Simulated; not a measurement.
# Si_F (−1) in a 72-atom cell of MgF2 (P4_2/mnm), part 2 of 2

One charge state (−1) of a substitutional impurity in MgF2 (P4_2/mnm), run in a cell of 72 host atoms with 1 F taken out and 1 Si put in.

Plane-wave PAW DFT, PBEsol; relaxation and single points of a defect supercell at fixed charge in a uniform background.

So far: The structure; Geometry, PBEsol.

## (2) Geometry, PBEsol (continued)

Level of this step: plane-wave PAW DFT, PBEsol; relaxation of all atoms of a defect supercell at fixed charge in a uniform background; PAW set soft_1.

Step by step:

```csv
step,energy less that of the first step (eV),largest force component (eV/Å)
1,0.0000,6.3185
2,-3.5161,2.7811
3,-5.2440,1.2822
4,-5.9263,0.3674
5,-5.9585,0.1789
6,-5.9725,0.1372
7,-5.9941,0.1245
8,-6.0478,0.2187
9,-6.1128,0.2148
10,-6.1444,0.2591
11,-6.1556,0.1056
12,-6.1610,0.0150
13,-6.1610,0.0150
```

The atoms that moved most (Å, from the sites as typed, ahead of the random displacement, the mean shift of all atoms taken out):

```csv
atom,dx,dy,dz,length
Si28,-0.725,-0.393,0.002,0.824
F35,-0.399,0.320,0.214,0.555
F29,-0.395,0.317,-0.213,0.549
F15,0.293,-0.336,0.173,0.479
F9,0.291,-0.334,-0.173,0.476
Mg25,-0.179,0.375,-0.001,0.415
F48,0.275,0.010,-0.001,0.275
F30,-0.106,0.220,0.000,0.244
```

The largest force component ends at 0.0150 eV/Å, within the tolerance of 0.02 eV/Å. The energy fell by 6.16 eV, counted from the randomly displaced start.

Neighbours of Si28 at the end:

```csv
atom,distance (Å)
Mg25,2.340
Mg68,2.488
Mg62,2.489
F12,2.746
Mg7,2.817
F15,2.880
F9,2.881
F29,2.910
F35,2.911
```

## (3) Levels and charges at this geometry

The relaxed structure is kept and the sampling changed to a 2×2×2 shifted mesh. This run also reports how far each state near the gap is spread, and the spin density at the nuclei.

The sampling is now a 2×2×2 shifted mesh.

The input, qm1_M2.point/input.yaml:

```yaml
crystal:
  checkpoint: "../qm1_M2.relax.run"
  host: checkpoint
total_charge: -1
basis:
  ecutwfc: 420
  xc_grid: 2
hamiltonian:
  xc: pbesol
  pseudopotentials: { kind: paw, paw: { folder: soft_1 }, xc_functional: pbe }
kpoints:
  mp_grid: { grid: [2, 2, 2], shift: [0.5, 0.5, 0.5] }
magnetization:
  spin_polarized: true
  initial_magnetization: 2
  spin_locking: { lock_magnetization: hard }
scf:
  occupations: { method: fermi_dirac, width: 0.01 }
  max_iter: 100
output:
  forces: true
  eigenvalues: true
  charged_corrections:
    epsilon: [2.03, 2.03, 2.06]
    static_epsilon: [5.73, 5.73, 4.84]
    defect_position: [0.401731, 0.598269, 0.5]
  eigenstates: { localisation: true }
  populations: true
  efg: {}
  band_densities: [{ bands: [v1, v1] }, { bands: [c1, c1] }]
  write_density: true
  write_potential: true
  volumetric_format: npy
  elf: true
checkpoint:
  read: "../qm1_M2.relax.run"
  write: "../qm1_M2.point.run"
  compress: false
  write_wavefunctions: false
  write_every: 100000
```

On the command line:

```sh
$ dft run input.yaml --threads 4 --pin off --max-ram 15073MiB --backend cpu --events-out ev --progress --plain --runs-dir out
```

Numbers of over 12 decimals in the logs are rounded to 6 here.

Log:

```text
[...]
crystal.checkpoint: the structure is that of <dir>, a `relax` run, at its step 13: its result, under pbesol at a charge of -1 e; 72 atoms read, 0 with a starting moment; crystal.structure_sha256 for this input is
[...]
Crystal: 72 atoms, lattice volume = 791.292 Å³
Basis set: ecut = 420 eV, 15483 PW (Γ), exchange–correlation on 128×128×128 points (8 copies of the dense FFT grid, shifted against one another)
Bands: 360, of which v1, the nominal top of the filled ones, is band 287 counted from 1 (286 counted from 0)
Symmetry: 1 space group operations
[...]
k-points: 4 of 8 (time reversal used)
[...]
Starting moments: Σ|m| = 2 μB on 72 of 72 sites; this step starts from the density that it was given
[...]
SCF iter   5: F=-84234.934546 eV  HF=-84234.934546 eV  |F-HF|=1.60e-10  |Δ(HF+E_count)|=   6.52e-9  Δρ=4.57e-7 (↑3.87e-7 ↓4.57e-7)  dr2=3.99e-9  dr2_m=4.10e-10  M=2.000 μB ∫|m|=2.052 μB  ethr=1.04e-11  ⟨swp⟩=7.1  Hψ=15128  notcnv=0
SCF 1 converged in 5 iterations: F = -84234.934546 eV  dr2 = 3.99e-9
[...]
SCF converged after 5 iterations
Magnetization: 2.0000 μB (288.0000 up, 286.0000 down)
Absolute magnetization: 2.0500 μB (∫|ρ↑−ρ↓|, with the PAW one-centre terms)
[...]
Per-site moments (μB) at R_I (Å): [(0.000110532, 0.793953), (9.287834176635893e-6, 0.802221), (0.000399062, 0.823466), [... 69 left out ...]
Free energy (F): -84234.934546 eV
[...]
Internal energy: -84234.934546 eV  (E = F + TS)
E sigma→0 (E₀):  -84234.934546 eV
Fermi energy:    8.032068 (↑ 8.629040, ↓ 8.032068) eV
[...]
--- Forces (eV/Å), atoms counted from 1 ---
  atom   1  Mg    -0.00046444     0.00306915    -0.00430449
  atom   2  Mg    -0.00005568     0.00509936     0.00310547
  [... 19 atoms left out ...]
  atom  22  F      0.00146877     0.00644457     0.00043191
  [... 2 atoms left out ...]
  atom  25  Mg     0.01463707     0.00084321     0.00144588
  [... 1 atom left out ...]
  atom  27  F     -0.00005520     0.00268025    -0.00606171
  atom  28  Si     0.00206093    -0.01213974     0.00203751
  [... 4 atoms left out ...]
  atom  33  F     -0.00122099     0.00282368     0.00383445
  [... 14 atoms left out ...]
  atom  48  F     -0.00808263     0.00885613     0.00018476
  [... 13 atoms left out ...]
  atom  62  Mg     0.00500276    -0.00728824    -0.01220827
  [... 2 atoms left out ...]
  atom  65  F     -0.00355290     0.00569726    -0.00229819
  [... 2 atoms left out ...]
  atom  68  Mg     0.00123326    -0.00330147     0.01134360
  [... 2 atoms left out ...]
  atom  71  F      0.00048491     0.00699176     0.00450987
  [... 1 atom left out ...]
  max |Σ_I F_I| component: 2.00e-5 eV/Å
--- PAW observables at the nuclei: V_zz in 10²¹ V/m², potentials from the cell's mean, atoms counted from 1 ---
  [... 42 lines on atoms farther from the defect left out ...]
  atom  22  F  V_zz =    -4.823425   η = 0.7195   by run symmetry: allowed
            electrostatic potential = -735.918978 V   contact ρ = 3115.180733 e/Å³   contact ρ_s (e/Å³): all electrons +0.441779, valence +0.489847
  [... 4 lines on atoms farther from the defect left out ...]
  atom  25  Mg V_zz =    -3.790279   η = 0.1794   by run symmetry: allowed
[...]
atom  27  F  V_zz =    -5.085044   η = 0.3555   by run symmetry: allowed
[...]
atom  28  Si V_zz =   -13.936269   η = 0.0718   by run symmetry: allowed
[...]
atom  33  F  V_zz =    -5.089148   η = 0.3559   by run symmetry: allowed
[...]
atom  48  F  V_zz =    -4.501637   η = 0.2222   by run symmetry: allowed
[...]
atom  62  Mg V_zz =    -1.389381   η = 0.6387   by run symmetry: allowed
[...]
atom  65  F  V_zz =    -4.986679   η = 0.3207   by run symmetry: allowed
[...]
atom  68  Mg V_zz =    -1.392411   η = 0.6440   by run symmetry: allowed
[...]
atom  71  F  V_zz =    -4.986543   η = 0.3219   by run symmetry: allowed
[...]
F Makov-Payne    = n/a  (the rows are of the electrons' constant alone; dft place-levels tells what screens the charge)
[...]
--- Band table (eV; the first three rows and the last of 8) ---
[...]
[... further k-points left out ...]
--- Löwdin populations: 72 sites ---
  site symbol       q [e]    m [muB]
     0     Mg      8.3491     0.0017
     1     Mg      8.3467     0.0000
  [... 19 atoms left out ...]
    21      F      7.7726     0.0145
  [... 2 atoms left out ...]
    24     Mg      8.4433    -0.0068
  [... 1 atom left out ...]
    26      F      7.7763     0.0070
    27     Si      5.3438     1.6825
  [... 4 atoms left out ...]
    32      F      7.7763     0.0070
  [... 14 atoms left out ...]
    47      F      7.7816     0.0039
  [... 13 atoms left out ...]
    61     Mg      8.4128     0.0240
  [... 2 atoms left out ...]
    64      F      7.7768     0.0057
  [... 2 atoms left out ...]
    67     Mg      8.4128     0.0240
  [... 2 atoms left out ...]
    70      F      7.7767     0.0058
  [... 1 atom left out ...]
  spilling = 0.004447 (of n_electrons = 574.000000)
--- Band densities, each state counted as filled ---
  window                                       electrons  max residual (eV)  cut levels
  bands: [v1, v1]                    1.000000 + 1.000000             3.2e-4           0
  bands: [c1, c1]                    1.000000 + 1.000000             3.0e-4           0
```

Run time: 3.3 min. Hardware: 4 threads of Intel Xeon Platinum 8259CL at 2.50GHz (Skylake/Cascade Lake), shared host; peak memory 5.4 GiB; 12 min of CPU time.

Under PBEsol at a 2×2×2 shifted mesh the largest force component on this structure is 0.01 eV/Å.

From eigenstates.tsv, first k-point; energies on the run's zero. The participation number counts the atoms that a state is spread over, of 72; bands count from 0.

```csv
spin,band,energy (eV),occupation,participation,largest share on,share
down,280,2.070,1.00,25.3,F35,0.09
down,281,2.148,1.00,23.9,F35,0.09
down,282,2.226,1.00,16.4,F29,0.15
down,283,2.304,1.00,8.5,F35,0.23
down,284,3.157,1.00,4.7,Si28,0.43
down,285,7.590,1.00,4.1,Si28,0.46
down,286,8.471,0.00,4.1,Si28,0.47
down,287,8.607,0.00,3.8,Si28,0.49
down,288,10.109,0.00,62.9,Si28,0.05
down,289,11.251,0.00,56.0,F18,0.03
down,290,11.277,0.00,59.3,F57,0.03
up,282,2.180,1.00,22.3,F29,0.12
up,283,2.268,1.00,9.5,F35,0.23
up,284,2.600,1.00,8.3,Si28,0.24
up,285,7.184,1.00,3.3,Si28,0.53
up,286,7.189,1.00,3.9,Si28,0.47
up,287,7.229,1.00,3.2,Si28,0.55
up,288,10.037,0.00,67.5,Si28,0.02
up,289,11.196,0.00,55.1,F18,0.04
up,290,11.246,0.00,59.8,F57,0.03
up,291,11.320,0.00,59.6,F72,0.03
up,292,12.020,0.00,49.1,Si28,0.05
```

Under PBEsol at the first k-point of a 2×2×2 shifted mesh, the highest filled state is spin down, spread over 4 of 72 atoms, and the lowest empty one, 0.88 eV above it, is spin down, spread over 4 of 72 atoms.

Löwdin populations of the atoms near the centre, and their excess over far atoms of the same element, which can also hold differences between inequivalent host sites (the log counts sites from 0):

```csv
atom,distance from the centre (Å),electrons,excess
Si28,0.82,5.344,-
Mg62,2.19,8.413,0.065
Mg68,2.19,8.413,0.065
Mg25,2.39,8.443,0.096
F48,2.77,7.782,0.004
F65,2.85,7.777,-0.001
F71,2.85,7.777,-0.001
F27,2.97,7.776,-0.001
```

The largest moments in the atoms' spheres: Si28 0.49, F12 0.05, F15 0.03, F9 0.02, F34 0.02, F22 0.02 μB.

Isotropic hyperfine couplings from the contact spin densities (Fermi contact term with core polarisation, no dipolar part), the largest:

```csv
atom,isotope,distance from the centre (Å),contact spin density (e/Å³),A (MHz)
F12,19F,3.57,0.971,302.6
F34,19F,3.08,0.446,139.1
F22,19F,3.07,0.442,137.7
F15,19F,3.16,0.390,121.7
F9,19F,3.16,0.390,121.5
F71,19F,2.85,0.185,57.7
F65,19F,2.85,0.184,57.3
F29,19F,3.33,0.177,55.3
F35,19F,3.33,0.174,54.2
F27,19F,2.97,0.166,51.6
```

Spin density in the ab plane at fractional z = 0.500, through the centre, with atoms of Mg and F and Si within 0.45 Å of it.

Ten even steps from '0' (-0.01 e/Å³) to '9' (0.17 e/Å³), each cell a mean:
```
00000000000000000000000000
00000000000000000000000000
00000000000000010000000000
00000000000000000000000000
00000000011100000000000000
00000000111111000000000000
00000000222211100000000000
00000000244321100000000000
00000000257532110000000000
00011221146642110000000000
00012464223332110000000000
00012598510111100000000000
00101489720000000000000000
01750256520000001000000000
13981133320000001000000000
12110112110000000000000000
11000000100000000000000000
00000000000000000000000000
00000000000000000000000000
00000000000000000000000000
00000000000000000000000000
00000000000000000000000000
00000000000000000000000000
00000000000000000000000000
```
Columns run along a (9.3 Å), rows up along b (9.3 Å). Atoms in or near the plane, at fractional coordinates: Mg at (0.26, 0.26), F at (0.40, 0.09), F at (0.08, 0.39), Mg at (0.23, 0.79), Si at (0.32, 0.56), F at (0.09, 0.93), Mg at (0.76, 0.25), F at (0.90, 0.10), F at (0.63, 0.40), Mg at (0.75, 0.75), F at (0.90, 0.60), F at (0.60, 0.90).

ELF in the ab plane at fractional z = 0.500, through the centre, with atoms of Mg and F and Si within 0.45 Å of it. It is the smooth field of the valence electrons, not physical close to the nuclei.

Ten even steps from '0' (0.01) to '9' (0.95), each cell a mean:
```
68787300012103788730001101
77578400000016867851000002
78786100000026867850000002
47751232000015788610000000
02212213100001454123310000
00001322111000010131220000
00000122476310000032311321
10002468997531000001126775
30015999977763000000168787
40016997546885100000377578
20014885547985100000278786
01211576568983134420036762
36752278889951378862001210
77785148888621686774000002
87577213554202786773000004
78886111011001588841000003
47762133200000255312210000
02210211300000000022130000
00000232202210000022221221
10000011157751000001115775
30000001687873000000168787
30000003785784000000377578
10110002687872000000278886
15764000367630244200036751
```
Columns run along a (9.3 Å), rows up along b (9.3 Å). Atoms in or near the plane, at fractional coordinates: Mg at (0.26, 0.26), F at (0.40, 0.09), F at (0.08, 0.39), Mg at (0.23, 0.79), Si at (0.32, 0.56), F at (0.09, 0.93), Mg at (0.76, 0.25), F at (0.90, 0.10), F at (0.63, 0.40), Mg at (0.75, 0.75), F at (0.90, 0.60), F at (0.60, 0.90).

Electrostatic potential energy in the ab plane at fractional z = 0.500, through the centre, with atoms of Mg and F and Si within 0.45 Å of it. With pseudopotentials it is smooth inside the atoms' cores, unlike the true potential.

Values in eV, 13 rows by 16 columns, each cell a mean:
```
 -9 -36 -13   8   8   9   9   8   1 -23 -10  10  10  10   9   8
  0 -22  -9 -13  -9   5   9  10   0 -31 -19   4   4   7   9  10
 10   7 -11 -58 -50  -1   9  11  11   7   1 -33 -41  -5   8  10
 11   9   1 -22 -16   4   9  11  11   9   0 -42 -51  -8   7  10
 10  10   9   7  -4 -11   1  10  11  10   7   1  -1  -6 -24  -3
  8   9  10   3 -21 -10 -17   7  10  10  10  10  10  -7 -33 -10
  7   5   9   6 -12 -17  -4   8   9   4   1  10  11  10   7   7
-12 -35  -8   8   6   6   9  10   8 -25 -37  -2   8   9   9   9
 -2 -21  -3  -8 -21  -2   8  10  10  -2 -12  -6 -14   0   8  10
 11   9   3 -40 -60 -23   6  10  11   9   3 -39 -59 -24   6  10
 11  10   6  -8 -21  -3  -1   7  10   9   5 -12 -27  -7  -4   7
  9  10  10   8   8 -10 -38 -16   9   9   9   8   7 -12 -39 -14
  7   6   9  10  10   4 -12  -1   7   9  10  11  11   5 -10   2
```
Columns run along a (9.3 Å; values clipped at the 3rd and 97th percentile), rows up along b (9.3 Å). Atoms in or near the plane, at fractional coordinates: Mg at (0.26, 0.26), F at (0.40, 0.09), F at (0.08, 0.39), Mg at (0.23, 0.79), Si at (0.32, 0.56), F at (0.09, 0.93), Mg at (0.76, 0.25), F at (0.90, 0.10), F at (0.63, 0.40), Mg at (0.75, 0.75), F at (0.90, 0.60), F at (0.60, 0.90).

From the caveats of place-levels on the PBEsol run of this state at a 2×2×2 shifted mesh, each cut to its opening words:

- charge −1 (2 μB): its displacements don't fall off away from the defect: farther atoms stand 0.084 Å off the host's places
- charge −1 (2 μB): flagged: stability check not made

## (4) What came out

| Item | Value |
| --- | --- |
| charge | −1 |
| total moment | 2.00 μB, locked in the input |
| energy gained in the first finished relaxation of this state as set up | 6.16 eV, from the randomly displaced start |
| largest displacement from the ideal sites | 0.82 Å |
| neighbours of Si28 | Mg 2.34, Mg 2.49, Mg 2.49, F 2.75, Mg 2.82, F 2.88, F 2.88, F 2.91, F 2.91 Å |
| correction by place-levels, image charge and alignment (PBEsol) | 0.17 eV |
| move of Si28 off its site | 0.82 Å |
| highest filled state at the first k-point | spin down, spread over 4 of 72 atoms |
| lowest empty state at the first k-point | 0.88 eV above it, spin down, spread over 4 of 72 atoms |
| largest contact hyperfine coupling | 303 MHz (19F, F12) |

What this shows: At charge −1 the cell relaxes by 6.16 eV from its start (a figure that depends in part on that start) in its first finished relaxation; after the last one (PBEsol) atoms stand up to 0.82 Å from the ideal sites; at the first k-point the highest filled state is spread over 4 of 72 atoms and the lowest empty one lies 0.88 eV above it. place-levels (PBEsol) holds charge −1 at 2 μB (lowest) and 0 μB (0.56 eV over the lowest), and puts (0/−1) at 6.10 eV and (−1/−2) at 6.37 eV above the valence top, with a gap of 6.89 eV. The energy fell by 6.161 eV from the randomly displaced start; against the sites as typed, Si28 ends farthest off, by 0.82 Å, once the mean shift is taken out. Si28 ends 0.82 Å from where it was put, so the defect's name tells the start alone. Against a neutral run at the same places, place-levels reads the difference in charge as narrow (1.17 Å where it is widest against the cell, wide from 1.61 Å); the carrier so read can be that of either run. What this leaves open: PBEsol makes the gap too small and tends to spread out bound carriers.

[Logs are printed without paths, hosts, clocks, repeated set-up lines and the standing remarks that a program may print on its own settings, such as how far it seeks lower states.]

[Hosts, paths, dates, database ids (printed as entryN), source tags and the programs' standing remarks are cut or masked in the printed files.]

[A defect's name tells the site on which it was built; relaxed atoms can leave that site.]

[For some hosts the program warned that the k-mesh of the response run may be too coarse for force constants and the static dielectric constant; such warnings are not shown here.]
